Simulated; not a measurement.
**H_i (bond centre, by O) (0) in a 54-atom cell of MgO (Fm-3m)**

How does the lattice of MgO (Fm-3m) respond to H_i (bond centre, by O) at charge 0, and which states lie at the filling edge? The model is a cell of 54 host atoms with 1 H put in.

Method: plane-wave PAW DFT, r2SCAN; relaxation and single points of a defect supercell.

### Step 1. The structure

The cell holds 55 atoms: 27 Mg, 27 O and 1 H. Cell: a = 8.925 Å, b = 8.925 Å, c = 8.925 Å, α = 60.0°, β = 60.0°, γ = 60.0°. It derives from MgO (space group Fm-3m). Nearest the centre at fractional (0.417, 0.583, 0.583): H55 at 0.00 Å, O28 at 1.05 Å, Mg35 at 1.05 Å, Mg51 at 2.35 Å, Mg47 at 2.35 Å, Mg29 at 2.35 Å, Mg33 at 2.35 Å, O30 at 2.35 Å.

Structure file:

```xyz
55
Lattice="0.0000 6.3112 6.3112 6.3112 0.0000 6.3112 6.3112 6.3112 0.0000" Properties=species:S:1:pos:R:3 pbc="T T T"
Mg    0.0000    0.0000    0.0000
O     2.1037    2.1037    2.1037
Mg    2.1037    2.1037    0.0000
O     4.2075    4.2075    2.1037
Mg    4.2075    4.2075    0.0000
O     6.3112    6.3112    2.1037
Mg    2.1037    0.0000    2.1037
O     4.2075    2.1037    4.2075
Mg    4.2075    2.1037    2.1037
O     6.3112    4.2075    4.2075
Mg    6.3112    4.2075    2.1037
O     8.4150    6.3112    4.2075
Mg    4.2075    0.0000    4.2075
O     6.3112    2.1037    6.3112
Mg    6.3112    2.1037    4.2075
O     8.4150    4.2075    6.3112
Mg    8.4150    4.2075    4.2075
O    10.5187    6.3112    6.3112
Mg    0.0000    2.1037    2.1037
O     2.1037    4.2075    4.2075
Mg    2.1037    4.2075    2.1037
O     4.2075    6.3112    4.2075
Mg    4.2075    6.3112    2.1037
O     6.3112    8.4150    4.2075
Mg    2.1037    2.1037    4.2075
O     4.2075    4.2075    6.3112
Mg    4.2075    4.2075    4.2075
O     6.3112    6.3112    6.3112
Mg    6.3112    6.3112    4.2075
O     8.4150    8.4150    6.3112
Mg    4.2075    2.1037    6.3112
O     6.3112    4.2075    8.4150
Mg    6.3112    4.2075    6.3112
O     8.4150    6.3112    8.4150
Mg    8.4150    6.3112    6.3112
O    10.5187    8.4150    8.4150
Mg    0.0000    4.2075    4.2075
O     2.1037    6.3112    6.3112
Mg    2.1037    6.3112    4.2075
O     4.2075    8.4150    6.3112
Mg    4.2075    8.4150    4.2075
O     6.3112   10.5187    6.3112
Mg    2.1037    4.2075    6.3112
O     4.2075    6.3112    8.4150
Mg    4.2075    6.3112    6.3112
O     6.3112    8.4150    8.4150
Mg    6.3112    8.4150    6.3112
O     8.4150   10.5187    8.4150
Mg    4.2075    4.2075    8.4150
O     6.3112    6.3112   10.5187
Mg    6.3112    6.3112    8.4150
O     8.4150    8.4150   10.5187
Mg    8.4150    8.4150    8.4150
O    10.5187   10.5187   10.5187
H     7.3631    6.3112    6.3112
```

Known beforehand: the electronic dielectric constant, 3.24, and the static one, 10.37, from a response run on this crystal (DFPT, PBEsol) at that run's own cell.

The cell's shortest repeat is 8.9 Å.

The total moment is held at 1 μB.

### Step 2. Relaxing the atoms, r2SCAN

Random displacements of about 0.05 Å break the site symmetry at the start, so that the relaxation can reach a distorted minimum if there is one. Forces are taken at one point at (¼, ¼, ¼). The electron count is odd, so at least one spin is unpaired; this run locks the moment at 1 μB.

q0_M1.relax/input.yaml

```yaml
crystal:
  lattice:
    - [0.0, 2.10374764, 2.10374764]
    - [2.10374764, 0.0, 2.10374764]
    - [2.10374764, 2.10374764, 0.0]
  atoms:
    - { symbol: Mg, position: [0.0, 0.0, 0.0] }
    - { symbol: O, position: [0.5, 0.5, 0.5] }
  supercell: [3, 3, 3]
  defects:
    - { interstitial: { symbol: H, position: [0.416667, 0.583333, 0.583333] } }
basis:
  ecutwfc: 500
  xc_grid: 2
hamiltonian:
  xc: r2scan
  pseudopotentials: { kind: paw, paw: { folder: soft_1 } }
kpoints:
  mp_grid: { grid: [1, 1, 1], shift: [0.25, 0.25, 0.25] }
magnetization:
  spin_polarized: true
  initial_magnetization: 1
  spin_locking: { lock_magnetization: hard }
scf:
  occupations: { method: fixed }
  max_iter: 80
output:
  forces: true
  charged_corrections: { epsilon: 3.24, static_epsilon: 10.37 }
relax:
  f_tol: 0.02
  max_steps: 80
  random_displacement: { amplitude: 0.05, seed: 1612 }
checkpoint:
  write: "../q0_M1.relax.run"
  compress: false
  write_wavefunctions: true
  write_every: 100000
```

Run with:

```
dft run input.yaml --threads 4 --pin off --max-ram 7536MiB --backend cpu --events-out ev --progress --plain --runs-dir out
```

Numbers of over 12 decimals in the logs are rounded to 6 here.

What it wrote:

```text
[... repeated set-up lines and file paths are left out, and long positions are rounded to six places ...]
Warning: This run holds its total moment fixed (magnetization.spin_locking.lock_magnetization: hard) and mixes its density by anderson or broyden (scf.mixing.algorithm, typed or taken by auto). [...]
Engine: dft, aarch64-unknown-linux-gnu
Pseudopotentials: kind: paw
Pseudopotential: Mg, paw, valence charge 10, recommended cutoff 500 eV (meta_gga), soft_1/Mg.paw
Pseudopotential: O, paw, valence charge 6, recommended cutoff 500 eV (meta_gga), soft_1/O.paw
Pseudopotential: H, paw, valence charge 1, recommended cutoff 500 eV (meta_gga), soft_1/H.paw
Functional definition: r2SCAN
  parameter k0 = 0.174
  parameter k1 = 0.065
  parameter a1 = 4.9479
  exchange = r2scan_x(k0 = k0, k1 = k1, a1 = a1)
  correlation = r2scan_c
Crystal: 55 atoms, lattice volume = 502.776 Å³
Basis set: ecut = 500 eV, 12675 PW (Γ), exchange–correlation on 144×144×144 points (8 copies of the dense FFT grid, shifted against one another)
Bands: 272, of which v1, the nominal top of the filled ones, is band 217 counted from 1 (216 counted from 0)
Symmetry: 1 space group operations
k-points: 1
Non-local potential: Mg, projectors of the file, l = 0: 3, l = 1: 2, l = 2: 1
Non-local potential: O, projectors of the file, l = 0: 2, l = 1: 2, l = 2: 1
Non-local potential: H, projectors of the file, l = 0: 2, l = 1: 1
PAW form: soft (Blöchl's): semilocal exchange-correlation on the pseudo side does not see the compensation charge
PAW frozen core: Mg, regenerated for the run's functional (the file was generated under x = pbe(κ = 0.804, μ = 0.219515), c = pbe(β = 0.066725))
PAW frozen core: O, regenerated for the run's functional (the file was generated under x = pbe(κ = 0.804, μ = 0.219515), c = pbe(β = 0.066725))
PAW one-centre angular grid: Mg, 302 points (default); XC on 224 Gauss nodes
PAW one-centre angular grid: O, 302 points (default); XC on 160 Gauss nodes
PAW one-centre angular grid: H, 302 points (default); XC on 160 Gauss nodes
Initial density: superposition of atomic densities (chi_scale 0.1, normalization cell, long waves kept (reshape's long-wave potential 0.05 eV rms))
Starting moments: Σ|m| = 1 μB on 55 of 55 sites
Initial wavefunctions: pseudopotential atomic-orbital guess
Functional: x = r2scan, c = r2scan; τ floored in thin density (d = 2e-4 eV/Å³)
SCF iter   1: F=—  HF=-67446.647597 eV  |F-HF|=—  |Δ(HF+E_count)|=         —  Δρ=4.25e-2 (↑3.83e-2 ↓4.25e-2)  dr2=1.84e1  dr2_τ=4.94e-1  dr2_m=4.14e-2  M=1.000 μB ∫|m|=1.001 μB  β_m=1.20  ethr=3.10e-3  ⟨swp⟩=5.0  Hψ=1618  notcnv=0  defer=106
preconditioner: auto → Resta (q_TF=auto, 2.661 Å⁻¹)  ε∞=3.0  [insulator: Δε(μ)=1.454 eV  Ē_g=17.107 eV  n_scr=168 (ndim 8)  ℏωp=24.3 eV  f_vac=0.000  ε∞_Penn≈3.0]
spin=Collinear: Resta preconditioning applied to the charge; magnetization (m = ρ↑ − ρ↓) channel mixes plain (no charge-response kernel on spin).
SCF iter   2: F=—  HF=-67452.318848 eV  |F-HF|=—  |Δ(HF+E_count)|=    5.67e0  Δρ=2.88e-2 (↑2.88e-2 ↓2.77e-2)  dr2=9.12e0  dr2_τ=9.26e-2  dr2_m=3.26e-2  M=1.000 μB ∫|m|=1.057 μB  β_m=1.20  ethr=3.10e-3  ⟨swp⟩=3.0  Hψ=1023  notcnv=0  defer=104  κ⁻¹=1.0e0(r=1)
SCF iter   3: F=—  HF=-67455.802366 eV  |F-HF|=—  |Δ(HF+E_count)|=    3.48e0  Δρ=1.31e-2 (↑1.21e-2 ↓1.31e-2)  dr2=2.08e0  dr2_τ=3.08e-2  dr2_m=6.24e-3  M=1.000 μB ∫|m|=1.100 μB  β_m=1.20  ethr=2.11e-3  ⟨swp⟩=3.0  Hψ=904  notcnv=0  defer=106  κ⁻¹=1.3e-1(r=2)
SCF iter   4: F=—  HF=-67457.214448 eV  |F-HF|=—  |Δ(HF+E_count)|=    1.41e0  Δρ=4.72e-3 (↑4.38e-3 ↓4.72e-3)  dr2=1.71e-1  dr2_τ=6.14e-3  dr2_m=1.54e-2  M=1.000 μB ∫|m|=1.081 μB  β_m=1.20  ethr=4.81e-4  ⟨swp⟩=2.5  Hψ=900  notcnv=0  defer=107  κ⁻¹=3.3e-2(r=3)
SCF iter   5: F=—  HF=-67457.391807 eV  |F-HF|=—  |Δ(HF+E_count)|=   1.77e-1  Δρ=3.16e-3 (↑3.16e-3 ↓2.72e-3)  dr2=8.22e-2  dr2_τ=1.60e-3  dr2_m=1.92e-3  M=1.000 μB ∫|m|=1.067 μB  β_m=1.20  ethr=3.96e-5  ⟨swp⟩=3.0  Hψ=957  notcnv=0  defer=107  κ⁻¹=3.9e-3(r=4)
SCF iter   6: F=—  HF=-67457.412069 eV  |F-HF|=—  |Δ(HF+E_count)|=   2.03e-2  Δρ=1.65e-3 (↑1.43e-3 ↓1.65e-3)  dr2=1.83e-2  dr2_τ=4.20e-4  dr2_m=1.14e-3  M=1.000 μB ∫|m|=1.065 μB  β_m=1.20  ethr=1.90e-5  ⟨swp⟩=3.5  Hψ=1037  notcnv=0  defer=107  κ⁻¹=1.9e-3(r=5)
SCF iter   7: F=—  HF=-67457.423271 eV  |F-HF|=—  |Δ(HF+E_count)|=   1.12e-2  Δρ=8.09e-4 (↑8.09e-4 ↓5.64e-4)  dr2=5.35e-3  dr2_τ=1.28e-4  dr2_m=4.75e-4  M=1.000 μB ∫|m|=1.065 μB  β_m=1.20  ethr=4.24e-6  ⟨swp⟩=2.0  Hψ=953  notcnv=0  defer=107  κ⁻¹=6.0e-4(r=6)
SCF iter   8: F=—  HF=-67457.427227 eV  |F-HF|=—  |Δ(HF+E_count)|=   3.96e-3  Δρ=2.50e-4 (↑2.50e-4 ↓2.27e-4)  dr2=5.88e-4  dr2_τ=1.71e-5  dr2_m=1.49e-5  M=1.000 μB ∫|m|=1.066 μB  β_m=1.20  ethr=1.24e-6  ⟨swp⟩=2.5  Hψ=971  notcnv=0  defer=107  κ⁻¹=3.7e-5(r=7)
SCF iter   9: F=—  HF=-67457.428141 eV  |F-HF|=—  |Δ(HF+E_count)|=   9.14e-4  Δρ=1.33e-4 (↑1.32e-4 ↓1.33e-4)  dr2=1.36e-4  dr2_τ=5.04e-6  dr2_m=1.62e-6  M=1.000 μB ∫|m|=1.066 μB  β_m=1.20  ethr=1.36e-7  ⟨swp⟩=2.0  Hψ=886  notcnv=0  defer=107  κ⁻¹=1.1e-5(r=8)
SCF iter  10: F=—  HF=-67457.428529 eV  |F-HF|=—  |Δ(HF+E_count)|=   3.88e-4  Δρ=4.72e-5 (↑4.72e-5 ↓3.98e-5)  dr2=1.69e-5  dr2_τ=4.92e-7  dr2_m=7.23e-7  M=1.000 μB ∫|m|=1.066 μB  β_m=1.20  ethr=3.13e-8  ⟨swp⟩=2.0  Hψ=882  notcnv=0  defer=107  κ⁻¹=1.9e-6(r=8)
SCF iter  11: F=-67457.428552 eV  HF=-67457.428547 eV  |F-HF|=5.14e-6  |Δ(HF+E_count)|=   1.82e-5  Δρ=2.10e-5 (↑2.10e-5 ↓2.03e-5)  dr2=4.35e-6  dr2_τ=1.08e-7  dr2_m=4.94e-8  M=1.000 μB ∫|m|=1.066 μB  ethr=2.31e-9  ⟨swp⟩=3.5  Hψ=1418  notcnv=0
SCF 1 converged in 11 iterations: F = -67457.428552 eV  dr2 = 4.35e-6
  greatest PAW one-centre occupation: 1.001 electrons in one spin orbital (limit 2), on the Mg atom at site 34 (counted from 0), in its partial waves of l = 1
relax step   1: F+E_penalty+E_count = -67457.42855206 eV  Δ(F+E_penalty+E_count) = +0.000e0 eV  max|allowed force component| = 2.547e1 eV/Å  Δτ_max = 0.0000 Å  (11 SCF iters, dr2 threshold 1.00e-5 eV, accepted)
[... the SCF cycles and remarks between the steps are left out from here to the last step ...]
relax step   2: F+E_penalty+E_count = -67461.29398182 eV  Δ(F+E_penalty+E_count) = -3.865e0 eV  max|allowed force component| = 1.482e1 eV/Å  Δτ_max = 0.1128 Å  (7 SCF iters, dr2 threshold 1.00e-4 eV, accepted)
relax step   3: F+E_penalty+E_count = -67464.36330375 eV  Δ(F+E_penalty+E_count) = -3.069e0 eV  max|allowed force component| = 2.963e0 eV/Å  Δτ_max = 0.1968 Å  (7 SCF iters, dr2 threshold 1.00e-4 eV, accepted)
[...]
relax step   8: F+E_penalty+E_count = -67465.26440353 eV  Δ(F+E_penalty+E_count) = -1.416e-1 eV  max|allowed force component| = 6.290e-1 eV/Å  Δτ_max = 0.1974 Å  (7 SCF iters, dr2 threshold 1.00e-4 eV, accepted)
relax step   9: F+E_penalty+E_count = -67465.40918456 eV  Δ(F+E_penalty+E_count) = -1.448e-1 eV  max|allowed force component| = 3.233e-1 eV/Å  Δτ_max = 0.2000 Å  (7 SCF iters, dr2 threshold 1.00e-4 eV, accepted)
relax step  10: F+E_penalty+E_count = -67465.50338002 eV  Δ(F+E_penalty+E_count) = -9.420e-2 eV  max|allowed force component| = 2.573e-1 eV/Å  Δτ_max = 0.2000 Å  (7 SCF iters, dr2 threshold 2.76e-5 eV, accepted)
relax step  11: F+E_penalty+E_count = -67465.58045269 eV  Δ(F+E_penalty+E_count) = -7.707e-2 eV  max|allowed force component| = 1.452e-1 eV/Å  Δτ_max = 0.2000 Å  (8 SCF iters, dr2 threshold 1.75e-5 eV, accepted)
relax step  12: F+E_penalty+E_count = -67465.59452235 eV  Δ(F+E_penalty+E_count) = -1.407e-2 eV  max|allowed force component| = 7.464e-3 eV/Å  Δτ_max = 0.0859 Å  (7 SCF iters, dr2 threshold 6.72e-6 eV, accepted)
iter 1 solved again at ethr=1.48e-9 eV; its pass at ethr=3.10e-3 eV (dr2=6.42e-6 eV) is discarded
SCF iter   1: F=—  HF=-67465.594517 eV  |F-HF|=—  |Δ(HF+E_count)|=         —  Δρ=2.65e-5 (↑2.63e-5 ↓2.65e-5)  dr2=6.42e-6  dr2_τ=1.48e-7  dr2_m=1.75e-8  M=1.000 μB ∫|m|=1.157 μB  β_m=1.20  ethr=1.48e-9  ⟨swp⟩=1.0  Hψ=1320  notcnv=0  defer=93
SCF iter   2: F=—  HF=-67465.594520 eV  |F-HF|=—  |Δ(HF+E_count)|=   2.86e-6  Δρ=1.90e-5 (↑1.88e-5 ↓1.90e-5)  dr2=3.52e-6  dr2_τ=7.55e-8  dr2_m=5.64e-10  M=1.000 μB ∫|m|=1.157 μB  β_m=1.20  ethr=1.48e-9  ⟨swp⟩=2.0  Hψ=535  notcnv=0  defer=93  κ⁻¹=1.0e0(r=1)
SCF iter   3: F=—  HF=-67465.594523 eV  |F-HF|=—  |Δ(HF+E_count)|=   3.29e-6  Δρ=5.84e-6 (↑4.58e-6 ↓5.84e-6)  dr2=4.57e-7  dr2_τ=5.08e-9  dr2_m=6.40e-9  M=1.000 μB ∫|m|=1.157 μB  β_m=1.20  ethr=8.13e-10  ⟨swp⟩=2.0  Hψ=884  notcnv=0  defer=93  κ⁻¹=1.6e-2(r=2)
SCF iter   4: F=—  HF=-67465.594524 eV  |F-HF|=—  |Δ(HF+E_count)|=   2.83e-7  Δρ=2.07e-6 (↑2.07e-6 ↓1.90e-6)  dr2=4.74e-8  dr2_τ=1.18e-9  dr2_m=3.45e-9  M=1.000 μB ∫|m|=1.157 μB  β_m=1.20  ethr=2.31e-11  ⟨swp⟩=2.0  Hψ=1808  notcnv=0  κ⁻¹=9.0e-3(r=3)
SCF iter   5: F=-67465.594524 eV  HF=-67465.594524 eV  |F-HF|=6.29e-9  |Δ(HF+E_count)|=   7.81e-8  Δρ=1.49e-6 (↑1.47e-6 ↓1.49e-6)  dr2=1.87e-8  dr2_τ=4.51e-10  dr2_m=1.93e-10  M=1.000 μB ∫|m|=1.157 μB  ethr=1.09e-11  ⟨swp⟩=3.0  Hψ=1334  notcnv=0
SCF 13 converged in 5 iterations: F = -67465.594524 eV  dr2 = 1.87e-8
relax step  13: F+E_penalty+E_count = -67465.59452375 eV  Δ(F+E_penalty+E_count) = -1.399e-6 eV  max|allowed force component| = 7.352e-3 eV/Å  Δτ_max = 0.0000 Å  (5 SCF iters, accepted)
NSCF: frozen V_eff on 1 k-points
the band table was solved once a step of the walk had ended and its energy, with any forces and stress, was formed, with the checks that follow a solve (2254 applications of the Hamiltonian). They found nothing against the state; [...]
iter 1 solved again at ethr=4.33e-12 eV; its pass at ethr=3.10e-3 eV (dr2=1.88e-8 eV) is discarded
SCF iter   1: F=—  HF=-67465.594524 eV  |F-HF|=—  |Δ(HF+E_count)|=         —  Δρ=1.49e-6 (↑1.47e-6 ↓1.49e-6)  dr2=1.88e-8  dr2_τ=4.52e-10  dr2_m=1.95e-10  M=1.000 μB ∫|m|=1.157 μB  β_m=1.20  ethr=4.33e-12  ⟨swp⟩=1.0  Hψ=1510  notcnv=0
SCF iter   2: F=-67465.594524 eV  HF=-67465.594524 eV  |F-HF|=5.54e-9  |Δ(HF+E_count)|=   2.31e-9  Δρ=1.07e-6 (↑1.06e-6 ↓1.07e-6)  dr2=1.03e-8  dr2_τ=2.20e-10  dr2_m=5.69e-12  M=1.000 μB ∫|m|=1.157 μB  ethr=4.33e-12  ⟨swp⟩=2.0  Hψ=985  notcnv=0
SCF 14 converged in 2 iterations: F = -67465.594524 eV  dr2 = 1.03e-8
NSCF: frozen V_eff on 1 k-points
the band table was solved once a step of the walk had ended and its energy, with any forces and stress, was formed, with the checks that follow a solve (1572 applications of the Hamiltonian). They found nothing against the state; [...]
SCF converged after 2 iterations
Stability not checked: this state was not tested for a lower state beside it, because the mixer in use, unlike msr1, does not test its closes by its own steps (another_mixer; see scf.mixing.algorithm and scf.lower_state_search)
Magnetization: 1.0000 μB (217.0000 up, 216.0000 down)
Absolute magnetization: 1.1524 μB (∫|ρ↑−ρ↓|, with the PAW one-centre terms)
Spin contamination: 0.0047 ħ² per cell (⟨S²⟩ above its minimum at these occupations)
Per-site moments (μB) at R_I (Å): [(-2.8954909451690162e-5, 0.867041), (-0.00065161, 0.859150), (-2.3437360983884565e-5, 0.867126), [... 52 left out ...]
Free energy (F): -67465.594524 eV
Harris-Foulkes:  -67465.594524 eV  (|F-HF|=5.54e-9)
Internal energy: -67465.594524 eV  (E = F + TS)
E sigma→0 (E₀):  -67465.594524 eV
Fermi energy:    9.936698 (↑ 9.936698, ↓ 7.714920) eV
--- Per-component energies (eV) ---
  E_band       = -8421.933437
  E_kinetic    = 6625.224746
  E_local      = -45703.751310  (includes V_loc(G=0)·N_el)
  E_nonlocal   = 6661.588928
  E_hartree    = 15194.310080
  E_xc         = -2676.193970
  E_vxc        = -3854.789847  (∫ρ·V_xc dr)
  E_paw        = -12669.528077  (= ΣΔE_a)
  E_vpaw       = -2784.738127  (= ΣTr[D̂ρ^β])
  E_aug_tail   = 0.007618  (compensation charges beyond the density's cutoff)
  E_vtau       = 245.904533  (kinetic-family band-sum trace: ∫τ·v_τ [+ j·A + Jᵃ·Aᵃ] dr)
  E_ewald      = -34895.682511
  E_core_change = -1.570028  (= ΣΔE_core)
  E_smearing   = -0.000000  (= −TS)
  E_closure    = 0.000000  (closes the sum)
  Σ components = -67465.594524   (vs F -67465.594524, Δ=0.00e0)
--- Forces (eV/Å), atoms counted from 1 ---
  atom   1  Mg    -0.00214290    -0.00138777     0.00185700
  atom   2  O      0.00081334    -0.00087226     0.00038208
  [... 9 atoms left out ...]
  atom  12  O     -0.00044398    -0.00254328    -0.00235839
  [... 15 atoms left out ...]
  atom  28  O      0.00621566     0.00529794    -0.00008537
  atom  29  Mg    -0.00315258    -0.00393501    -0.00042490
  atom  30  O      0.00388871     0.00396534     0.00496586
  [... 2 atoms left out ...]
  atom  33  Mg    -0.00022623     0.00091725     0.00188189
  atom  34  O     -0.00062225     0.00051825     0.00056849
  atom  35  Mg    -0.00035999    -0.00571034     0.00266349
  [... 11 atoms left out ...]
  atom  47  Mg    -0.00584928     0.00158311     0.00654634
  [... 3 atoms left out ...]
  atom  51  Mg     0.00085763    -0.00246342    -0.00160878
  [... 3 atoms left out ...]
  atom  55  H      0.00748242     0.00525819    -0.00682304
  max |Σ_I F_I| component: 1.46e-2 eV/Å
--- Band table (eV) ---
  k-point 0 ↑: bands = ["-67.3789", "-67.3774", "-67.3765", "-67.3696", [... 264 left out ...] "21.4619", "21.4643", "21.4719", "21.5408"]
  k-point 0 ↓: bands = ["-67.3788", "-67.3773", "-67.3765", "-67.3693", [... 264 left out ...] "21.4910", "21.4989", "21.5010", "21.5647"]
--- Relaxed structure (13 steps of the walk, 13 accepted, 0 SCFs on fresh bases) ---
  F+E_penalty+E_count = -67465.59452375 eV   max|allowed force component| = 7.352e-3 eV/Å
  atoms:
    - { symbol: Mg, position: [6.819498653265238e-5, 0.003224, -0.003087] }
    - { symbol: O, position: [0.166657, 0.169750, 0.163876] }
    [... 9 atoms left out ...]
    - { symbol: O, position: [0.153303, 0.507619, 0.834846] }
    [... 15 atoms left out ...]
    - { symbol: O, position: [0.504587, 0.507624, 0.483279] }
    - { symbol: Mg, position: [0.331681, 0.334786, 0.661975] }
    - { symbol: O, position: [0.504692, 0.507846, 0.835063] }
    [... 2 atoms left out ...]
    - { symbol: Mg, position: [0.333788, 0.670398, 0.328777] }
    - { symbol: O, position: [0.499987, 0.836729, 0.496906] }
    - { symbol: Mg, position: [0.331501, 0.675433, 0.661835] }
    [... 11 atoms left out ...]
    - { symbol: Mg, position: [0.672275, 0.334587, 0.661850] }
    [... 3 atoms left out ...]
    - { symbol: Mg, position: [0.667305, 0.670362, 0.328732] }
    [... 3 atoms left out ...]
    - { symbol: H, position: [0.417363, 0.420502, 0.746488] }
```

The job ended after 5.4 min (4 threads of Arm Neoverse V1, shared host; peak memory 2.4 GiB; 21 min of CPU time).

Step by step:

```csv
step,energy less that of the first step (eV),largest force component (eV/Å)
1,0.0000,25.4683
2,-3.8654,14.8181
3,-6.9348,2.9630
4,-7.3605,0.9664
5,-7.4151,0.6057
6,-7.5237,0.5746
7,-7.6942,0.4826
8,-7.8359,0.6290
9,-7.9806,0.3233
10,-8.0748,0.2573
11,-8.1519,0.1452
12,-8.1660,0.0075
13,-8.1660,0.0074
```

The atoms that moved most (Å, from the sites as typed, ahead of the random displacement):

```csv
atom,dx,dy,dz,length
H55,0.001,1.034,-1.025,1.455
O28,-0.059,-0.077,0.076,0.123
O30,0.059,0.040,0.078,0.106
O12,0.056,-0.075,-0.038,0.101
O24,-0.056,0.037,-0.037,0.077
Mg35,0.024,-0.043,0.042,0.065
Mg47,-0.024,0.004,0.042,0.048
Mg29,-0.022,-0.041,-0.003,0.046
```

The largest force component ends at 0.0074 eV/Å, within the tolerance of 0.02 eV/Å. The energy fell by 8.17 eV, counted from the randomly displaced start.

Neighbours of H55 at the end:

```csv
atom,distance (Å)
Mg47,1.858
Mg35,1.858
Mg25,1.863
Mg29,1.865
O28,1.918
O30,1.918
O24,1.924
O12,1.924
```

(Part 1 of 2 ends here.)

[Logs are printed without paths, hosts, clocks, repeated set-up lines and the standing remarks that a program may print on its own settings, such as how far it seeks lower states.]

[Hosts, paths, dates, database ids (printed as entryN), source tags and the programs' standing remarks are cut or masked in the printed files.]

[A defect's name tells the site on which it was built; relaxed atoms can leave that site.]

[For some hosts the program warned that the k-mesh of the response run may be too coarse for force constants and the static dielectric constant; such warnings are not shown here.]
